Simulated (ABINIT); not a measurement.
# Excitons of CsI (Pm-3m): kernels and approximations

Aim: the absorption spectrum of CsI (Pm-3m) with electron-hole interaction, and what each part of the kernel does.

Calculated with ABINIT 10.8.3; PBE and many-body steps on it, plane waves.

**1. Set-up**

Symmetry: Pm-3m, No. 221, cubic system. Conventional cell: a = 4.567 Å, b = 4.567 Å, c = 4.567 Å, α = 90.00°, β = 90.00°, γ = 90.00°. Cs has 8 I at 3.95 Å nearest. Nearest to I lie 8 Cs at 3.95 Å. Farther neighbours and most contacts between anions are not listed.

The cell and positions come from the Crystallography Open Database and are kept as given unless a step says otherwise. Spin-orbit coupling is left out unless a step names it.

**2. Empty states on the mesh, 4×4×4 mesh, 210 bands**

This step: ABINIT 10.8.3; DFT, PBE, plane waves, norm-conserving pseudopotentials.

The sums over transitions need many empty states on a uniform mesh; this step solves for them.

Contents of run.abi:

```
acell 3*1.0 Angstrom
rprim 
  4.566700000000 0.000000000000 0.000000000000
  0.000000000000 4.566700000000 0.000000000000
  0.000000000000 0.000000000000 4.566700000000
ntypat 2
znucl 55 53
natom 2
typat 1 2
xred 
  0.000000000000 0.000000000000 0.000000000000
  0.500000000000 0.500000000000 0.500000000000
pp_dirpath "pseudos"
pseudos "Cs.upf, I.upf"
ecut 31
ngkpt 4 4 4
nshiftk 1
shiftk 0 0 0
kptopt 1
chksymbreak 0
iscf -2
irdden 1
istwfk *1
nband 210
nbdbuf 18
tolwfr 1e-09
nstep 60
prtvol 0
indata_prefix "in"
outdata_prefix "out"
tmpdata_prefix "tmp"
```

Launch:

```
> OMP_NUM_THREADS=1 mpirun -n 4 abinit run.abi > log
```

Numbers of over 12 decimals in the logs are rounded to 6 here.

The program printed:

```text
.Version 10.8.3 of ABINIT. v10.8.2 released Aug 2026.

 Symmetries : space group Pm -3 m (#221); Bravais cP (primitive cubic)
[... echo of the input left out ...]
== DATASET  1 ==================================================================
-   mpi_nproc: 4, omp_nthreads: 1 (-1 if OMP is not activated)

--- !DatasetInfo
iteration_state: {dtset: 1, }
dimensions: {natom: 2, nkpt: 10, mband: 210, nsppol: 1, nspinor: 1, nspden: 1, mpw: 5400, }
cutoff_energies: {ecut:  31.0, pawecutdg:  -1.0, }
[...]
3.18926    3.18926    3.26591    3.26591    3.26591    3.32865    3.32871    3.32891
   3.33641    3.33670    3.33741    3.34213    3.35242    3.35349    3.35979    3.36196
   3.36250    3.36382
 prteigrs : prtvol=0 or 1, do not print more k-points.

== END DATASET(S) ==============================================================
================================================================================

 -outvars: echo values of variables after computation  --------
            nband         210
             nkpt          10
          spgroup         221
 [... the other variables as echoed above ...]

 Calculation completed.
```

It took 2.4 min on 4 MPI ranks of Arm Neoverse V1, shared host; peak memory 0.49 GiB; 9.7 min of CPU time.

This step gave:

| Item | Value |
| --- | --- |
| gap | 3.883 eV |
| k of the valence top | 0.5, 0.5, 0 |
| k of the conduction bottom | 0, 0, 0 |
| least direct gap | 3.969 eV |
| k points computed | 10 |
| lowest point of the top converged band, above the valence top | 82.4663 eV |

On this mesh the gap is 3.883 eV.

The density comes from a self-consistent run that is not shown.

**3. Screening, 4×4×4 mesh, 192 bands, screening to 149.7 eV**

The RPA dielectric matrix is built and inverted for each q.

This step: RPA screening on PBE, plane waves, norm-conserving pseudopotentials.

run.abi: that of step 2 with these lines changed.

```diff
@@ -20,10 +20,11 @@
 chksymbreak 0
-iscf -2
-irdden 1
 istwfk *1
-nband 210
-nbdbuf 18
-tolwfr 1e-09
-nstep 60
-prtvol 0
+occopt 1
+irdwfk 1
+optdriver 3
+nband 192
+ecuteps 5.5
+inclvkb 2
+awtr 1
+symchi 1
 indata_prefix "in"
```

The program printed:

```text
.Version 10.8.3 of ABINIT. v10.8.2 released Aug 2026.

 Symmetries : space group Pm -3 m (#221); Bravais cP (primitive cubic)
[... echo of the input left out ...]
== DATASET  1 ==================================================================
-   mpi_nproc: 4, omp_nthreads: 1 (-1 if OMP is not activated)

--- !DatasetInfo
iteration_state: {dtset: 1, }
dimensions: {natom: 2, nkpt: 10, mband: 192, nsppol: 1, nspinor: 1, nspden: 1, mpw: 5400, }
cutoff_energies: {ecut:  31.0, pawecutdg:  -1.0, }
[...]
--------------------------------------------------------------------------------
[... chi0 elements left out ...]
 For q-point:  0.000010 0.000020 0.000030
  dielectric constant =   3.1234
  dielectric constant without local fields =   3.8026

  Average fulfillment of the sum rule on Im[epsilon] for q-point    1 :     97.17  [%]
[... wings left out ...]
  q-point number  2        q = ( 0.250000, 0.000000, 0.000000) [r.l.u.]
--------------------------------------------------------------------------------
[... chi0 elements left out ...]
  Average fulfillment of the sum rule on Im[epsilon] for q-point    2 :    105.80  [%]

 [... 8 further q-points ...]
```

It took 81 s on 4 MPI ranks; peak memory 1.7 GiB.

Numbers from this step:

| Property | Result |
| --- | --- |
| ε∞ with local fields, on this mesh, along the program's q direction | 3.123 |
| the same without local fields | 3.803 |
| plasma frequency | 15.22 eV |
| plane waves in the screening matrix | 389 |

Local fields lower ε∞ by 18 %.

**4. Self-energy, 4×4×4 mesh, 192 bands, screening to 149.7 eV**

The self-energy is evaluated for the states that the input lists, and the levels follow from it, in one-shot runs by the linearised quasiparticle equation.

This step: G0W0 on PBE, plane waves, norm-conserving pseudopotentials.

run.abi: that of step 3 with these lines changed.

```diff
@@ -23,8 +23,17 @@
 irdwfk 1
-optdriver 3
+optdriver 4
 nband 192
+gwcalctyp 0
+ecutsigx 31
+symsigma 1
+nkptgw 2
+kptgw 
+  0.5000000000 0.5000000000 0.0000000000
+  0.0000000000 0.0000000000 0.0000000000
+bdgw 
+  6 10
+  6 11
 ecuteps 5.5
-inclvkb 2
-awtr 1
-symchi 1
+irdscr 1
+ppmodel 1
 indata_prefix "in"
```

The program printed:

```text
.Version 10.8.3 of ABINIT. v10.8.2 released Aug 2026.

 Symmetries : space group Pm -3 m (#221); Bravais cP (primitive cubic)
[... echo of the input left out ...]
== DATASET  1 ==================================================================
-   mpi_nproc: 4, omp_nthreads: 1 (-1 if OMP is not activated)

--- !DatasetInfo
iteration_state: {dtset: 1, }
dimensions: {natom: 2, nkpt: 10, mband: 192, nsppol: 1, nspinor: 1, nspden: 1, mpw: 5400, }
cutoff_energies: {ecut:  31.0, pawecutdg:  -1.0, }
[...]
Band     E0 <VxcDFT>   SigX SigC(E0)      Z dSigC/dE  Sig(E)    E-E0       E
[...]
10   5.570  -6.929  -3.251  -3.078   0.840  -0.191  -6.425   0.504   6.074
       11   5.570  -6.929  -3.251  -3.078   0.840  -0.191  -6.425   0.504   6.074

== END DATASET(S) ==============================================================
================================================================================

 -outvars: echo values of variables after computation  --------
           etotal      0.0000000000E+00
            nband         192
             nkpt          10
          spgroup         221
 [... the other variables as echoed above ...]

 Calculation completed.
```

The job ended after 55 s (4 MPI ranks; peak memory 1.9 GiB; 3.6 min of CPU time).

This step gave:

| Item | Value |
| --- | --- |
| G0W0 gap on the points computed | 5.659 eV |
| starting gap on the mesh | 3.883 eV |
| k of the valence top | 0.5, 0.5, 0 |
| k of the conduction bottom | 0, 0, 0 |
| least direct G0W0 gap on the computed points | 5.757 eV |

The gap on the mesh goes from 3.88 eV to 5.66 eV, a correction of +1.78 eV.

The gap opens by 1.776 eV; the next steps shift the empty bands rigidly by 1.776 eV.

**5. Excitons**

Light makes an electron and a hole together. The Bethe-Salpeter equation adds their screened attraction and their exchange, in a window of bands around the gap.

This step: Bethe-Salpeter equation on PBE with a scissors shift, plane waves, norm-conserving pseudopotentials.

run.abi: that of step 4 with these lines changed.

```diff
@@ -23,17 +23,17 @@
 irdwfk 1
-optdriver 4
-nband 192
-gwcalctyp 0
-ecutsigx 31
-symsigma 1
-nkptgw 2
-kptgw 
-  0.5000000000 0.5000000000 0.0000000000
-  0.0000000000 0.0000000000 0.0000000000
-bdgw 
-  6 10
-  6 11
-ecuteps 5.5
+optdriver 99
+bs_calctype 1
+mbpt_sciss 1.776 eV
+bs_loband 6
+nband 15
+bs_exchange_term 1
+bs_coulomb_term 11
+bs_coupling 0
+bs_algorithm 1
+bs_freq_mesh 0 12 0.1 eV
+zcut 0.15 eV
+ecuteps 4
+ecutwfn 15.5
+inclvkb 2
 irdscr 1
-ppmodel 1
 indata_prefix "in"
```

The program printed:

```text
.Version 10.8.3 of ABINIT. v10.8.2 released Aug 2026.

 Symmetries : space group Pm -3 m (#221); Bravais cP (primitive cubic)
[... echo of the input left out ...]
== DATASET  1 ==================================================================
-   mpi_nproc: 4, omp_nthreads: 1 (-1 if OMP is not activated)

--- !DatasetInfo
iteration_state: {dtset: 1, }
dimensions: {natom: 2, nkpt: 10, mband: 15, nsppol: 1, nspinor: 1, nspden: 1, mpw: 1888, }
cutoff_energies: {ecut:  15.5, pawecutdg:  -1.0, }
electrons: {nelect:   1.60000000E+01, charge:   0.00000000E+00, occopt:   1.00000000E+00, tsmear:   1.00000000E-02, }

 Exciton: Calculation of dielectric properties by solving the Bethe-Salpeter equation
 in frequency domain and reciprocal space on a transitions basis set.
 Based on a program developed by L. Reining, V. Olevano, F. Sottile,
 S. Albrecht, and G. Onida. Incorporated in ABINIT by M. Giantomassi.

.Using double precision arithmetic ; gwpc =  8

[... cell and pseudopotentials left out ...]
--------------------------------------------------------------------------------

 ==== K-mesh for the wavefunctions ====
 Number of points in the irreducible wedge :    10
[... list of points left out ...]
 Together with 48 symmetry operations and time-reversal symmetry
 yields    64 points in the full Brillouin Zone.

 ==== Q-mesh for the screening function ====
 Number of points in the irreducible wedge :    10
[... list of points left out ...]
 Together with 48 symmetry operations and time-reversal symmetry
 yields    64 points in the full Brillouin Zone.

 vcoul_init : cutoff-mode = AUXILIARY_FUNCTION
 q-points for optical limit:   1
     1)      0.000010    0.000020    0.000030
 setmesh: FFT mesh size selected  =    24x   24x   24
          total number of points  =        13824

 ==== Fundamental parameters for the solution of the Bethe-Salpeter equation: ====
 Algorithm: Direct diagonalization.
 Dimension of the v, W matrices,  npweps  = 251
 Cutoff for the wavefunctions,    npwwfn  = 1863
 Number of k-points in the IBZ,   nkibz   = 10
 Highest empty band included,     nband   = 15
 === Spin UP ===
 Number of resonant transitions          1344
 Lowest occupied state                   6
 Highest occupied state                  8
 Lowest unoccupied state                 9
 Highest unoccupied state                15
 Minimum frequency [eV]           Emin    =   0.00
 Maximum frequency [eV]           Emax    =  12.00
 Frequency step [eV]              dE      =   0.10
 Lorentzian broadening [eV]       eta     =   0.15
 RPA L0 with KS energies and KS wavefunctions
 Scissors operator energy [eV] =          1.78
 Local fields effects (v term) included
 Excitonic effects (W term) included
 Full W_GG' included
 W is read from an external SCR file
 Resonant-only calculation (Hermitian case)

 Calculating epsilon_Macro(q-->0,w), along the following directions:
 q = (  1.373477  0.000000  0.000000) [r.l.u.]
 q = (  0.000000  1.373477  0.000000) [r.l.u.]
 q = (  0.000000  0.000000  1.373477) [r.l.u.]
 q = (  1.373477  0.000000  0.000000) [r.l.u.]
 q = (  0.000000  1.373477  0.000000) [r.l.u.]
 q = (  0.000000  0.000000  1.373477) [r.l.u.]
 Number of electrons calculated from density =   15.9999; Expected =   16.0000
 average of density, n =  0.024895
 r_s =    2.1245
 omega_plasma =   15.2199 [eV]

. Writing resonant excitonic Hamiltonian on file out_BSR; file size=   0.01 [Gb].
 Direct diagonalization of the resonant excitonic Hamiltonian, Matrix size= 1344
. Using LAPACK sequential version.
 Excitonic eigenvalues in eV up to n=   32
   4.99518   4.99536   4.99548   5.27107   5.27186   5.27204   5.28870   5.28892
   5.28911   5.29952   5.30364   5.30502   5.73029   5.73204   5.73236   5.75485
   5.75523   5.75627   5.76411   5.76484   5.76525   5.81622   5.81636   5.81657
   5.88408   5.88638   5.88749   6.03892   6.04061   6.04754   6.07602   6.07642

 First excitonic eigenvalue=    5.00 [eV]
 Last  excitonic eigenvalue=   12.25 [eV]

 GW  direct gap       5.74  0.00 [eV]
 EXC direct gap       5.00  0.00 [eV]
 EXC binding energy   0.75  0.00 [eV]

 Excitonic eigenvalues up to the GW energy gap [eV]
  1 (  5.00  0.00)
  2 (  5.00  0.00)
  3 (  5.00  0.00)
  4 (  5.27  0.00)
  5 (  5.27  0.00)
  6 (  5.27  0.00)
[...]
13 (  5.73  0.00)
 14 (  5.73  0.00)
 15 (  5.73  0.00)

 Macroscopic dielectric function:
 omega [eV] <KS_RPA_nlf>  <GW_RPA_nlf>  <BSE>
   0.0000   3.0016   0.0000   2.5550   0.0000   2.7764   0.0000
   0.1000   3.0021   0.0017   2.5552   0.0007   2.7768   0.0012
   0.2000   3.0038   0.0033   2.5560   0.0015   2.7780   0.0024
   0.3000   3.0066   0.0050   2.5572   0.0022   2.7800   0.0036
   0.4000   3.0105   0.0067   2.5590   0.0030   2.7829   0.0048
   0.5000   3.0156   0.0085   2.5612   0.0038   2.7865   0.0061
   0.6000   3.0218   0.0103   2.5640   0.0045   2.7910   0.0073
   0.7000   3.0292   0.0121   2.5672   0.0053   2.7963   0.0086
   0.8000   3.0379   0.0139   2.5710   0.0061   2.8024   0.0099
   0.9000   3.0478   0.0159   2.5754   0.0069   2.8095   0.0113

 Writing KS-RPA macroscopic dielectric function without local fields to file: out_RPA_NLF_MDF
 Writing GW-RPA macroscopic dielectric function without local fields to file: out_GW_NLF_MDF
 Writing EXC Macroscopic dielectric function to file: out_EXC_MDF

== END DATASET(S) ==============================================================
================================================================================

 -outvars: echo values of variables after computation  --------
           etotal      0.0000000000E+00
            nband          15
             nkpt          10
          spgroup         221
 [... the other variables as echoed above ...]

 Calculation completed.
```

Elapsed: 67 s, on 4 MPI ranks; peak memory 0.48 GiB; 4.4 min of CPU time.

This step gave:

```
direct gap of the transition levels                            : 5.745 eV
transitions in the window                                      : 1344
first strong exciton (over a fiftieth of the strongest listed) : 4.995 eV
lowest state                                                   : 4.995 eV
binding of the lowest state below the direct gap               : 0.7498 eV
Coulomb term of one mesh cell                                  : 0.7168 eV
```

The binding is 1.0 times the screened Coulomb term of one mesh cell (0.72 eV), so it is not shown settled.

The lowest state lies at 4.995 eV, 0.750 eV under the direct gap.

Lines within 3 meV are set at the lowest of them, and the highest group, which the list may cut short, is left out. Exciton lines, with heights relative to the strongest:

```
position (eV)  lines merged  oscillator strength, relative
        4.995             3                            100
        5.271             3                             51
        5.289             3                            0.0
        5.300             1                            0.0
        5.304             2                            0.0
        5.730             3                             75
```

The ε₂ has structure finer than the step of the table below, so its rows give means over 0.25 eV, whole bins alone (the curve runs from 0 to 11.9 eV). Peaks (eV: height): BSE 5.000: 3.98, 5.900: 6.36, 8.100: 4.94, 9.900: 2.74; no electron-hole interaction 7.400: 6.37, 8.700: 7.53; Kohn-Sham, no shift 5.600: 6.33, 6.900: 7.36.

Mean over the three Cartesian directions of q; broadening 0.15 eV; transition window only. Limits: finite bands, cutoff and mesh; no spin-orbit coupling; exciton not shown settled in the k mesh. The ε₂ by photon energy; means over each step:

```
photon energy (eV)      BSE  no electron-hole interaction  Kohn-Sham, no shift
              0.25  0.00300                       0.00185              0.00419
              0.50  0.00609                       0.00377              0.00851
              0.75  0.00929                        0.0057               0.0130
              1.00   0.0127                       0.00772               0.0179
              1.25   0.0164                       0.00986               0.0233
              1.50   0.0205                        0.0121               0.0293
              1.75   0.0250                        0.0146               0.0364
              2.00   0.0303                        0.0173               0.0448
              2.25   0.0365                        0.0203               0.0553
              2.50   0.0440                        0.0236               0.0687
              2.75   0.0533                        0.0275               0.0869
              3.00   0.0651                        0.0319                0.114
              3.25   0.0807                        0.0371                0.159
              3.50    0.102                        0.0434                0.257
              3.75    0.134                        0.0511                0.611
              4.00    0.186                        0.0607                 1.17
              4.25    0.282                        0.0732                 1.02
              4.50    0.517                        0.0904                 1.15
              4.75     1.42                         0.116                 2.11
              5.00     3.36                         0.157                 3.47
              5.25     2.93                         0.245                 4.96
              5.50     2.66                         0.552                 5.90
              5.75     5.21                          1.16                 5.19
              6.00     4.94                          1.03                 3.92
              6.25     2.92                          1.10                 4.39
              6.50     2.74                          2.00                 4.86
              6.75     2.85                          3.30                 6.13
              7.00     2.65                          4.83                 6.60
              7.25     3.11                          5.85                 4.33
              7.50     3.57                          5.39                 3.53
              7.75     3.72                          3.94                 3.12
              8.00     4.36                          4.31                 2.66
              8.25     4.36                          4.81                 2.47
              8.50     3.61                          5.97                 1.97
              8.75     3.39                          6.75                 2.10
              9.00     2.74                          4.50                 1.27
              9.25     2.79                          3.60                0.750
              9.50     2.27                          3.16                0.840
              9.75     2.18                          2.69                0.570
             10.00     2.27                          2.50                0.383
             10.25     1.28                          1.99                0.548
             10.50    0.994                          2.11                0.422
             10.75     1.08                          1.37                0.313
             11.00    0.620                         0.780                0.418
             11.25    0.697                         0.827                0.198
             11.50    0.709                         0.614               0.0935
             11.75    0.403                         0.379               0.0638
```

[end of part 1 of 3]

[Paths, hosts, dates, memory and timing lines, banners, echoed tables and standing remarks are left out of the program output.]

[Logs are printed without paths, hosts, clocks, repeated set-up lines and the standing remarks that a program may print on its own settings, such as how far it seeks lower states.]

[Runs of the session that timed out or met a known fault of the program may be left out.]

[Hosts, paths, dates, database ids (printed as entryN), source tags and the programs' standing remarks are cut or masked in the printed files.]

[G0W0 gaps are taken among the corrected bands and points alone; a level outside them can change the order at an edge.]

[Where the unnamed code stands beside ABINIT at settings called matched, ABINIT's density can come from a denser mesh and the files from another edition; pairs whose starting gaps differed by over 0.03 eV were left out, so agreement reads better than it is.]
